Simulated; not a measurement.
# V_Cl in ThCl4 (I4_1/amd), charge +1

How does the lattice of ThCl4 (I4_1/amd) respond to V_Cl at charge +1, and which states lie at the filling edge? The model is a cell of 40 host atoms with 1 Cl taken out.

Method: plane-wave PAW DFT, PBEsol; relaxation and single points of a defect supercell at fixed charge in a uniform background.

**1. Starting point**

The cell holds 39 atoms: 8 Th and 31 Cl. Its edges and angles: a = 11.295 Å, b = 11.295 Å, c = 11.947 Å, α = 58.1°, β = 58.1°, γ = 63.9°. It derives from ThCl4 (space group I4_1/amd). Nearest the centre at fractional (0.621, 0.306, 0.694): Th7 at 2.71 Å, Th4 at 2.89 Å, Cl35 at 3.13 Å, Cl23 at 3.16 Å, Cl18 at 3.46 Å, Cl29 at 3.46 Å, Cl38 at 3.61 Å, Cl15 at 3.61 Å. The cell carries charge +1.

Screening for the image-charge correction: ε∞ = (4.06, 4.06, 3.65), ε0 = (11.69, 11.69, 6.61), from a response run on this crystal (DFPT, PBEsol) at that run's own cell.

The cell's shortest repeat is 11.3 Å.

**2. Relaxing the atoms, PBEsol**

Each atom starts 0.08 Å or so off its site in a random direction: a symmetric start keeps its symmetry, and would miss off-centre moves and Jahn–Teller distortions. Forces are taken at the zone centre alone. The cell holds 1 electron fewer than the neutral one, with a uniform background that keeps it neutral on the whole.

Input file qp1.relax/input.yaml:

```yaml
crystal:
  lattice:
    - [0.0, 8.44763865, 7.49706721]
    - [8.44763865, 0.0, 7.49706721]
    - [8.44763865, 8.44763865, 0.0]
  atoms:
    - { symbol: Th, position: [0.125, 0.625, 0.875] }
    - { symbol: Th, position: [0.375, 0.875, 0.125] }
    - { symbol: Th, position: [0.625, 0.125, 0.375] }
    - { symbol: Th, position: [0.875, 0.375, 0.625] }
    - { symbol: Th, position: [0.0, 0.0, 0.0] }
    - { symbol: Th, position: [0.25, 0.25, 0.25] }
    - { symbol: Th, position: [0.5, 0.5, 0.5] }
    - { symbol: Th, position: [0.75, 0.75, 0.75] }
    - { symbol: Cl, position: [0.12067919, 0.80618994, 0.19381006] }
    - { symbol: Cl, position: [0.37067919, 0.05618994, 0.44381006] }
    - { symbol: Cl, position: [0.87067919, 0.55618994, 0.94381006] }
    - { symbol: Cl, position: [0.24567919, 0.43118994, 0.75432081] }
    - { symbol: Cl, position: [0.49567919, 0.68118994, 0.00432081] }
    - { symbol: Cl, position: [0.74567919, 0.93118994, 0.25432081] }
    - { symbol: Cl, position: [0.99567919, 0.18118994, 0.50432081] }
    - { symbol: Cl, position: [0.12932081, 0.44381006, 0.37067919] }
    - { symbol: Cl, position: [0.37932081, 0.69381006, 0.62067919] }
    - { symbol: Cl, position: [0.62932081, 0.94381006, 0.87067919] }
    - { symbol: Cl, position: [0.87932081, 0.19381006, 0.12067919] }
    - { symbol: Cl, position: [0.00432081, 0.81881006, 0.68118994] }
    - { symbol: Cl, position: [0.25432081, 0.06881006, 0.93118994] }
    - { symbol: Cl, position: [0.50432081, 0.31881006, 0.18118994] }
    - { symbol: Cl, position: [0.75432081, 0.56881006, 0.43118994] }
    - { symbol: Cl, position: [0.06881006, 0.25432081, 0.74567919] }
    - { symbol: Cl, position: [0.31881006, 0.50432081, 0.99567919] }
    - { symbol: Cl, position: [0.56881006, 0.75432081, 0.24567919] }
    - { symbol: Cl, position: [0.81881006, 0.00432081, 0.49567919] }
    - { symbol: Cl, position: [0.19381006, 0.87932081, 0.80618994] }
    - { symbol: Cl, position: [0.44381006, 0.12932081, 0.05618994] }
    - { symbol: Cl, position: [0.69381006, 0.37932081, 0.30618994] }
    - { symbol: Cl, position: [0.94381006, 0.62932081, 0.55618994] }
    - { symbol: Cl, position: [0.05618994, 0.37067919, 0.12932081] }
    - { symbol: Cl, position: [0.30618994, 0.62067919, 0.37932081] }
    - { symbol: Cl, position: [0.55618994, 0.87067919, 0.62932081] }
    - { symbol: Cl, position: [0.80618994, 0.12067919, 0.87932081] }
    - { symbol: Cl, position: [0.18118994, 0.99567919, 0.31881006] }
    - { symbol: Cl, position: [0.43118994, 0.24567919, 0.56881006] }
    - { symbol: Cl, position: [0.68118994, 0.49567919, 0.81881006] }
    - { symbol: Cl, position: [0.93118994, 0.74567919, 0.06881006] }
  host:
    repeats: [1, 1, 1]
    atoms:
      - { symbol: Th, position: [0.125, 0.625, 0.875] }
      - { symbol: Th, position: [0.375, 0.875, 0.125] }
      # ... 38 more atoms of the perfect host
total_charge: 1
basis:
  ecutwfc: 420
  xc_grid: 2
hamiltonian:
  xc: pbesol
kpoints:
  mp_grid: { grid: [1, 1, 1] }
scf:
  occupations: { method: fixed }
  max_iter: 60
output:
  forces: true
  charged_corrections:
    epsilon: [4.06, 4.06, 3.65]
    static_epsilon: [11.69, 11.69, 6.61]
    defect_position: [0.620679, 0.30619, 0.69381]
relax:
  f_tol: 0.03
  max_steps: 80
  random_displacement: { amplitude: 0.08, seed: 7002 }
checkpoint:
  write: "../qp1.relax.run"
  compress: false
  write_wavefunctions: true
  write_every: 100000
```

The run is started by

```bash
$ dft run input.yaml --threads 4 --pin off --max-ram 7536MiB --backend cpu --events-out ev --progress --plain --runs-dir out
```

Numbers of over 12 decimals in the logs are rounded to 6 here.

Log:

```text
[... repeated set-up lines and file paths are left out, and long positions are rounded to six places ...]
Engine: dft, aarch64-unknown-linux-gnu
Pseudopotentials: kind: paw
Pseudopotential: Th, paw, valence charge 12, recommended cutoff 420 eV (normal), Th.paw
Pseudopotential: Cl, paw, valence charge 7, recommended cutoff 420 eV (normal), Cl.paw
Functional definition: PBEsol
  exchange = pbesol_x
  correlation = pbesol_c
Crystal: 39 atoms, lattice volume = 1070.020 Å³
Basis set: ecut = 420 eV, 20853 PW (Γ), exchange–correlation on 160×160×160 points (8 copies of the dense FFT grid, shifted against one another)
Bands: 195, of which v1, the nominal top of the filled ones, is band 156 counted from 1 (155 counted from 0)
Symmetry: 1 space group operations
k-points: 1
Non-local potential: Th, projectors of the file, l = 0: 3, l = 1: 2, l = 2: 2, l = 3: 3
Non-local potential: Cl, projectors of the file, l = 0: 2, l = 1: 2, l = 2: 2
PAW form: soft (Blöchl's): semilocal exchange-correlation on the pseudo side does not see the compensation charge
PAW frozen core: Th, regenerated for the run's functional, and the local potential with it (the file was generated under x = pbe(κ = 0.804, μ = 0.219515), c = pbe(β = 0.066725))
PAW frozen core: Cl, regenerated for the run's functional, and the local potential with it (the file was generated under x = pbe(κ = 0.804, μ = 0.219515), c = pbe(β = 0.066725))
PAW one-centre angular grid: Th, 590 points (default); XC on 64 Gauss nodes
PAW one-centre angular grid: Cl, 110 points (default); XC on 64 Gauss nodes
Initial density: superposition of atomic densities (neutral atoms scaled as one to the charged cell's electrons: chi_scale 0, normalization atom), corrected by the library's trained network
Initial wavefunctions: pseudopotential atomic-orbital guess
Functional: x = pbesol(κ = 0.804, μ = 0.123457), c = pbesol(β = 0.046)
SCF iter   1: F=—  HF=-137422.882522 eV  |F-HF|=—  |Δ(HF+E_count)|=         —  Δρ=4.97e-3  dr2=4.63e-1  ethr=1.77e-3  ⟨swp⟩=6.0  Hψ=602  notcnv=0  defer=35
preconditioner: auto → Resta (q_TF=auto, 2.222 Å⁻¹)  ε∞=4.6  [insulator: Δε(μ)=2.776 eV  Ē_g=10.253 eV  n_scr=188 (ndim 8)  ℏωp=19.5 eV  f_vac=0.076  ε∞_Penn≈4.6]
SCF iter   2: F=—  HF=-137422.831752 eV  |F-HF|=—  |Δ(HF+E_count)|=   5.08e-2  Δρ=2.18e-3  dr2=6.11e-2  ethr=1.48e-4  ⟨swp⟩=4.0  Hψ=396  notcnv=0  defer=37
SCF iter   3: F=—  HF=-137422.841851 eV  |F-HF|=—  |Δ(HF+E_count)|=   1.01e-2  Δρ=8.66e-4  dr2=1.36e-2  ethr=1.96e-5  ⟨swp⟩=4.0  Hψ=313  notcnv=0  defer=37
SCF iter   4: F=—  HF=-137422.848787 eV  |F-HF|=—  |Δ(HF+E_count)|=   6.94e-3  Δρ=1.89e-4  dr2=1.18e-3  ethr=4.35e-6  ⟨swp⟩=4.0  Hψ=349  notcnv=0  defer=37
SCF iter   5: F=—  HF=-137422.850504 eV  |F-HF|=—  |Δ(HF+E_count)|=   1.72e-3  Δρ=7.46e-5  dr2=1.48e-4  ethr=3.79e-7  ⟨swp⟩=4.0  Hψ=321  notcnv=0  defer=37
SCF iter   6: F=—  HF=-137422.850809 eV  |F-HF|=—  |Δ(HF+E_count)|=   3.06e-4  Δρ=3.02e-5  dr2=2.31e-5  ethr=4.73e-8  ⟨swp⟩=4.0  Hψ=312  notcnv=0  defer=37
SCF iter   7: F=-137422.850854 eV  HF=-137422.850850 eV  |F-HF|=4.32e-6  |Δ(HF+E_count)|=   4.01e-5  Δρ=1.23e-5  dr2=4.19e-6  ethr=7.21e-9  ⟨swp⟩=4.0  Hψ=657  notcnv=0
SCF 1 converged in 7 iterations: F = -137422.850854 eV  dr2 = 4.19e-6
  greatest PAW one-centre occupation: 0.980 electrons in one spin orbital (limit 2), on the Th atom at site 5 (counted from 0), in its partial waves of l = 0
relax step   1: F+E_penalty+E_count = -137422.85085388 eV  Δ(F+E_penalty+E_count) = +0.000e0 eV  max|allowed force component| = 1.897e0 eV/Å  Δτ_max = 0.0000 Å  (7 SCF iters, dr2 threshold 2.25e-5 eV, accepted)
[... the SCF cycles and remarks between the steps are left out from here to the last step ...]
relax step   2: F+E_penalty+E_count = -137424.07499464 eV  Δ(F+E_penalty+E_count) = -1.224e0 eV  max|allowed force component| = 7.047e-1 eV/Å  Δτ_max = 0.1908 Å  (7 SCF iters, dr2 threshold 1.00e-4 eV, accepted)
relax step   3: F+E_penalty+E_count = -137424.39070519 eV  Δ(F+E_penalty+E_count) = -3.157e-1 eV  max|allowed force component| = 3.733e-1 eV/Å  Δτ_max = 0.1970 Å  (6 SCF iters, dr2 threshold 3.10e-5 eV, accepted)
relax step   4: F+E_penalty+E_count = -137424.49952451 eV  Δ(F+E_penalty+E_count) = -1.088e-1 eV  max|allowed force component| = 1.696e-1 eV/Å  Δτ_max = 0.1964 Å  (6 SCF iters, dr2 threshold 1.92e-5 eV, accepted)
relax step   5: F+E_penalty+E_count = -137424.54624509 eV  Δ(F+E_penalty+E_count) = -4.672e-2 eV  max|allowed force component| = 7.330e-2 eV/Å  Δτ_max = 0.2000 Å  (6 SCF iters, dr2 threshold 5.94e-6 eV, accepted)
relax step   6: F+E_penalty+E_count = -137424.56195059 eV  Δ(F+E_penalty+E_count) = -1.571e-2 eV  max|allowed force component| = 4.051e-2 eV/Å  Δτ_max = 0.2000 Å  (7 SCF iters, dr2 threshold 1.00e-6 eV, accepted)
relax step   7: F+E_penalty+E_count = -137424.56918777 eV  Δ(F+E_penalty+E_count) = -7.237e-3 eV  max|allowed force component| = 1.073e-2 eV/Å  Δτ_max = 0.0885 Å  (7 SCF iters, accepted)
relax step   8: F+E_penalty+E_count = -137424.56953893 eV  Δ(F+E_penalty+E_count) = -3.512e-4 eV  max|allowed force component| = 3.728e-2 eV/Å  Δτ_max = 0.1143 Å  (7 SCF iters, accepted)
SCF iter   1: F=—  HF=-137424.569956 eV  |F-HF|=—  |Δ(HF+E_count)|=         —  Δρ=5.02e-4  dr2=2.33e-3  ethr=6.30e-6  ⟨swp⟩=7.0  Hψ=471  notcnv=0  defer=37
SCF iter   2: F=—  HF=-137424.569635 eV  |F-HF|=—  |Δ(HF+E_count)|=   3.20e-4  Δρ=2.60e-4  dr2=5.84e-4  ethr=7.47e-7  ⟨swp⟩=3.0  Hψ=320  notcnv=0  defer=37
SCF iter   3: F=—  HF=-137424.569575 eV  |F-HF|=—  |Δ(HF+E_count)|=   6.02e-5  Δρ=5.07e-5  dr2=3.51e-5  ethr=1.87e-7  ⟨swp⟩=3.0  Hψ=324  notcnv=0  defer=36
SCF iter   4: F=—  HF=-137424.571096 eV  |F-HF|=—  |Δ(HF+E_count)|=   1.52e-3  Δρ=1.38e-5  dr2=3.77e-6  ethr=1.13e-8  ⟨swp⟩=2.0  Hψ=267  notcnv=0  defer=35
SCF iter   5: F=—  HF=-137424.571097 eV  |F-HF|=—  |Δ(HF+E_count)|=   7.95e-7  Δρ=5.13e-6  dr2=4.51e-7  ethr=1.21e-9  ⟨swp⟩=2.0  Hψ=330  notcnv=0  defer=35
SCF iter   6: F=-137424.571098 eV  HF=-137424.571098 eV  |F-HF|=4.15e-8  |Δ(HF+E_count)|=   4.37e-7  Δρ=1.30e-6  dr2=3.60e-8  ethr=3.21e-11  ⟨swp⟩=4.0  Hψ=659  notcnv=0
SCF 9 converged in 6 iterations: F = -137424.571098 eV  dr2 = 3.60e-8
relax step   9: F+E_penalty+E_count = -137424.57109768 eV  Δ(F+E_penalty+E_count) = -1.559e-3 eV  max|allowed force component| = 1.333e-2 eV/Å  Δτ_max = 0.0308 Å  (6 SCF iters, accepted)
NSCF: frozen V_eff on 1 k-points
the band table was solved once a step of the walk had ended and its energy, with any forces and stress, was formed, with the checks that follow a solve (972 applications of the Hamiltonian). They found nothing against the state; [...]
SCF converged after 6 iterations
Free energy (F): -137424.571098 eV
Harris-Foulkes:  -137424.571098 eV  (|F-HF|=4.15e-8)
Internal energy: -137424.571098 eV  (E = F + TS)
E sigma→0 (E₀):  -137424.571098 eV
Fermi energy:    3.938382 eV
--- Per-component energies (eV) ---
  E_band       = -1293.907283
  E_kinetic    = 6784.095414
  E_local      = -12920.282977  (includes V_loc(G=0)·N_el)
  E_nonlocal   = 2170.130659
  E_hartree    = 4070.458781
  E_xc         = -6367.283643
  E_vxc        = -5175.833900  (∫ρ·V_xc dr)
  E_paw        = -114882.088515  (= ΣΔE_a)
  E_vpaw       = -292.936928  (= ΣTr[D̂ρ^β])
  E_aug_tail   = 0.002913  (compensation charges beyond the density's cutoff)
  E_ewald      = -16283.133755
  E_core_change = 3.530024  (= ΣΔE_core)
  E_smearing   = -0.000000  (= −TS)
  E_closure    = 0.000000  (closes the sum)
  E_deformation_potential = 12.043554  (in the stress; not in F)
  Σ components = -137424.571098   (vs F -137424.571098, Δ=0.00e0)
--- Forces (eV/Å), atoms counted from 1 ---
  atom   1  Th     0.01304077     0.00235130     0.00287850
  atom   2  Th    -0.00619657     0.00734409    -0.00011972
  atom   3  Th    -0.00227120    -0.01323095     0.00095488
  atom   4  Th     0.00010899     0.00324631     0.00009854
  atom   5  Th     0.00478394    -0.00867026    -0.00464755
  atom   6  Th    -0.00300827     0.00698577     0.00566801
  atom   7  Th    -0.00402011    -0.01333549     0.00487779
  atom   8  Th     0.00001192     0.00441194    -0.00787865
  atom   9  Cl     0.00285508     0.00022777    -0.00039974
  atom  10  Cl     0.00843357     0.00245602     0.00184601
  atom  11  Cl     0.00056907    -0.00746154    -0.00448218
  atom  12  Cl    -0.00161952    -0.00194622    -0.00410864
  atom  13  Cl     0.00440336    -0.00034847     0.00061670
  atom  14  Cl    -0.00425039     0.01080298     0.00062848
  atom  15  Cl     0.00101570     0.00004313    -0.00034200
  atom  16  Cl     0.00262375     0.00794324    -0.00107220
  atom  17  Cl     0.00237231     0.00702360    -0.00267559
  atom  18  Cl     0.00457147    -0.00480186    -0.00165874
  atom  19  Cl    -0.00133079     0.01163137     0.00307047
  atom  20  Cl    -0.00202303     0.00759737     0.00542379
  atom  21  Cl     0.00269963     0.00018090     0.00286699
  atom  22  Cl     0.00994115    -0.00612598    -0.00540169
  atom  23  Cl    -0.00248359    -0.00059529     0.00145907
  atom  24  Cl    -0.00146505     0.00582955    -0.00193036
  atom  25  Cl    -0.00826305     0.00397628    -0.00701709
  atom  26  Cl    -0.00158649     0.00311411    -0.00332610
  atom  27  Cl    -0.00498955     0.00046603     0.00138050
  atom  28  Cl    -0.00001721    -0.00538104    -0.00249425
  atom  29  Cl    -0.00506322    -0.00767487    -0.00147895
  atom  30  Cl    -0.00301135     0.00774664    -0.00197584
  atom  31  Cl    -0.00021962     0.00378416     0.00197455
  atom  32  Cl    -0.01168032    -0.00597881     0.00105046
  atom  33  Cl     0.00059196    -0.00468729     0.00014440
  atom  34  Cl     0.00253333    -0.00790135     0.00624337
  atom  35  Cl    -0.00424762     0.00071934     0.00317526
  atom  36  Cl    -0.00014711    -0.00603449    -0.00016881
  atom  37  Cl     0.00045195    -0.00110012    -0.00053543
  atom  38  Cl     0.00462696     0.00032020     0.00238200
  atom  39  Cl     0.00231593    -0.00298721     0.00499959
  max |Σ_I F_I| component: 5.91e-5 eV/Å
--- Charged-cell corrections in eV (Makov–Payne, q = +1.000 e, ε = [11.690, 11.690, 6.610]) ---
  F (periodic)     = -137424.571098  (uncorrected; the corrections below are reported, never added to it)
  E_corr1          = +0.210126  (monopole, q²α_M/2ε̄L, of the cell on which ε is isotropic)
  F Makov-Payne    = -137424.360971  (F + E_corr1; no measured alignment; for a localised charge, not one spread in a band: unchecked)
  no potential alignment in this run, which stands beside a crystal: run the host's input off dft write-host-input, and read the two finished runs by dft place-levels (neither reads a slab, a wire or a sheet, whose cell leaves a vacuum)
--- Band table (eV) ---
  k-point 0: bands = ["-34.1174", "-34.0263", "-34.0018", "-33.9761", [... 187 left out ...] "8.1611", "8.1667", "8.1803", "8.1824"]
--- Relaxed structure (9 steps of the walk, 9 accepted, 0 SCFs on fresh bases) ---
  F+E_penalty+E_count = -137424.57109768 eV   max|allowed force component| = 1.333e-2 eV/Å
  atoms:
    - { symbol: Th, position: [0.119212, 0.627102, 0.877183] }
    - { symbol: Th, position: [0.377908, 0.880216, 0.118676] }
    - { symbol: Th, position: [0.625169, 0.126711, 0.370651] }
    - { symbol: Th, position: [0.912373, 0.380738, 0.618467] }
    - { symbol: Th, position: [-0.002362, -9.714485940690606e-5, -0.000715] }
    - { symbol: Th, position: [0.253020, 0.250790, 0.244648] }
    - { symbol: Th, position: [0.469816, 0.502142, 0.498392] }
    - { symbol: Th, position: [0.751347, 0.758432, 0.744981] }
    - { symbol: Cl, position: [0.114022, 0.815951, 0.193428] }
    - { symbol: Cl, position: [0.363546, 0.068917, 0.450575] }
    - { symbol: Cl, position: [0.869071, 0.559635, 0.940859] }
    - { symbol: Cl, position: [0.234873, 0.429178, 0.757115] }
    - { symbol: Cl, position: [0.494600, 0.690580, -0.006688] }
    - { symbol: Cl, position: [0.741252, 0.934813, 0.248975] }
    - { symbol: Cl, position: [1.003320, 0.186929, 0.505298] }
    - { symbol: Cl, position: [0.128001, 0.463950, 0.346530] }
    - { symbol: Cl, position: [0.363925, 0.698329, 0.612788] }
    - { symbol: Cl, position: [0.630240, 0.951930, 0.866097] }
    - { symbol: Cl, position: [0.877046, 0.198076, 0.114446] }
    - { symbol: Cl, position: [-0.002148, 0.829936, 0.685372] }
    - { symbol: Cl, position: [0.247456, 0.075744, 0.939429] }
    - { symbol: Cl, position: [0.506199, 0.318432, 0.173275] }
    - { symbol: Cl, position: [0.712729, 0.490684, 0.505812] }
    - { symbol: Cl, position: [0.105202, 0.235538, 0.730918] }
    - { symbol: Cl, position: [0.326068, 0.498565, 0.982501] }
    - { symbol: Cl, position: [0.560951, 0.747538, 0.258343] }
    - { symbol: Cl, position: [0.821040, 0.011028, 0.488161] }
    - { symbol: Cl, position: [0.200354, 0.869381, 0.815761] }
    - { symbol: Cl, position: [0.448229, 0.131529, 0.050005] }
    - { symbol: Cl, position: [0.669801, 0.394265, 0.295056] }
    - { symbol: Cl, position: [0.962916, 0.634834, 0.552872] }
    - { symbol: Cl, position: [0.048854, 0.375641, 0.135569] }
    - { symbol: Cl, position: [0.302722, 0.616368, 0.361393] }
    - { symbol: Cl, position: [0.567910, 0.863120, 0.616502] }
    - { symbol: Cl, position: [0.808701, 0.145415, 0.861374] }
    - { symbol: Cl, position: [0.188742, 0.992846, 0.320460] }
    - { symbol: Cl, position: [0.455268, 0.222128, 0.592623] }
    - { symbol: Cl, position: [0.696199, 0.499034, 0.807895] }
    - { symbol: Cl, position: [0.922635, 0.751154, 0.068114] }
```

It took 39 s on 4 threads of Arm Neoverse V1, shared host; peak memory 1.1 GiB; 2.5 min of CPU time.

The steps of the relaxation:

| step | energy less that of the first step (eV) | largest force component (eV/Å) |
| --- | --- | --- |
| 1 | 0.0000 | 1.8972 |
| 2 | -1.2241 | 0.7047 |
| 3 | -1.5399 | 0.3733 |
| 4 | -1.6487 | 0.1696 |
| 5 | -1.6954 | 0.0733 |
| 6 | -1.7111 | 0.0405 |
| 7 | -1.7183 | 0.0107 |
| 8 | -1.7187 | 0.0373 |
| 9 | -1.7202 | 0.0133 |

The atoms that moved most (Å, from the sites as typed, ahead of the random displacement, the mean shift of all atoms taken out):

```
atom      dx      dy      dz  length
Cl23  -0.023   0.293  -0.903   0.950
 Th4   0.000   0.275   0.317   0.420
Cl37   0.009   0.419  -0.002   0.419
Cl24  -0.277   0.197   0.126   0.363
 Th7   0.011  -0.254  -0.216   0.334
Cl30   0.039  -0.283  -0.074   0.295
Cl33  -0.182  -0.166  -0.064   0.254
Cl16  -0.028  -0.201   0.135   0.244
```

The relaxed structure:

```xyz
39
Lattice="0.0000 8.4476 7.4971 8.4476 0.0000 7.4971 8.4476 8.4476 0.0000" Properties=species:S:1:pos:R:3 pbc="T T T"
Th   12.7077    8.4172    5.5952
Th    8.4383    4.1950    9.4322
Th    4.2015    8.4123    5.6369
Th    8.4409   12.9320    9.6945
Th   -0.0069   -0.0260   -0.0184
Th    4.1853    4.2041    3.7771
Th    8.4521    8.1791    7.2868
Th   12.7003   12.6404   11.3189
Cl    8.5269    2.5972    6.9721
Cl    4.3885    6.8774    3.2422
Cl   12.6756   15.2896   10.7111
Cl   10.0214    8.3800    4.9784
Cl    5.7773    4.1217    8.8854
Cl   10.0002    8.3651   12.5656
Cl    5.8477   12.7443    8.9234
Cl    6.8466    4.0087    4.4379
Cl   11.0758    8.2509    7.9638
Cl   15.3580   12.6405   11.8616
Cl    2.6401    8.3758    8.0603
Cl   12.8008    5.7716    6.2060
Cl    8.5758   10.0264    2.4231
Cl    4.1538    5.7400    6.1823
Cl    8.4180   10.2938    9.0221
Cl    8.1643    7.0632    2.5546
Cl   12.5115   11.0543    6.1823
Cl    8.4973    6.9211    9.8098
Cl    4.2170   11.0597    6.2381
Cl   14.2355    8.5838    8.0199
Cl    1.5335    4.2089    4.3465
Cl    5.8231    8.1508    7.9774
Cl   10.0333   12.8048   11.9784
Cl    4.3185    1.5579    3.1825
Cl    8.2598    5.6102    6.8905
Cl   12.4993   10.0055   10.7285
Cl    8.5050   14.1082    7.1531
Cl   11.0943    4.3016    8.8584
Cl    6.8827    8.8522    5.0785
Cl   11.0405   12.7060    8.9607
Cl    6.9209    8.3695   12.5485
```

The largest force component ends at 0.0133 eV/Å, within the tolerance of 0.03 eV/Å. The energy fell by 1.72 eV, counted from the randomly displaced start.

The atoms nearest to the centre after the run:

| atom | distance (Å) |
| --- | --- |
| Cl23 | 2.226 |
| Th7 | 2.945 |
| Cl35 | 3.011 |
| Th4 | 3.298 |
| Cl37 | 3.320 |
| Cl18 | 3.377 |
| Cl29 | 3.396 |
| Cl38 | 3.652 |
| Cl15 | 3.654 |

(Continued in part 2 of 3.)

[Logs are printed without paths, hosts, clocks, repeated set-up lines and the standing remarks that a program may print on its own settings, such as how far it seeks lower states.]

[Hosts, paths, dates, database ids (printed as entryN), source tags and the programs' standing remarks are cut or masked in the printed files.]

[A defect's name tells the site on which it was built; relaxed atoms can leave that site.]

[For some hosts the program warned that the k-mesh of the response run may be too coarse for force constants and the static dielectric constant; such warnings are not shown here.]
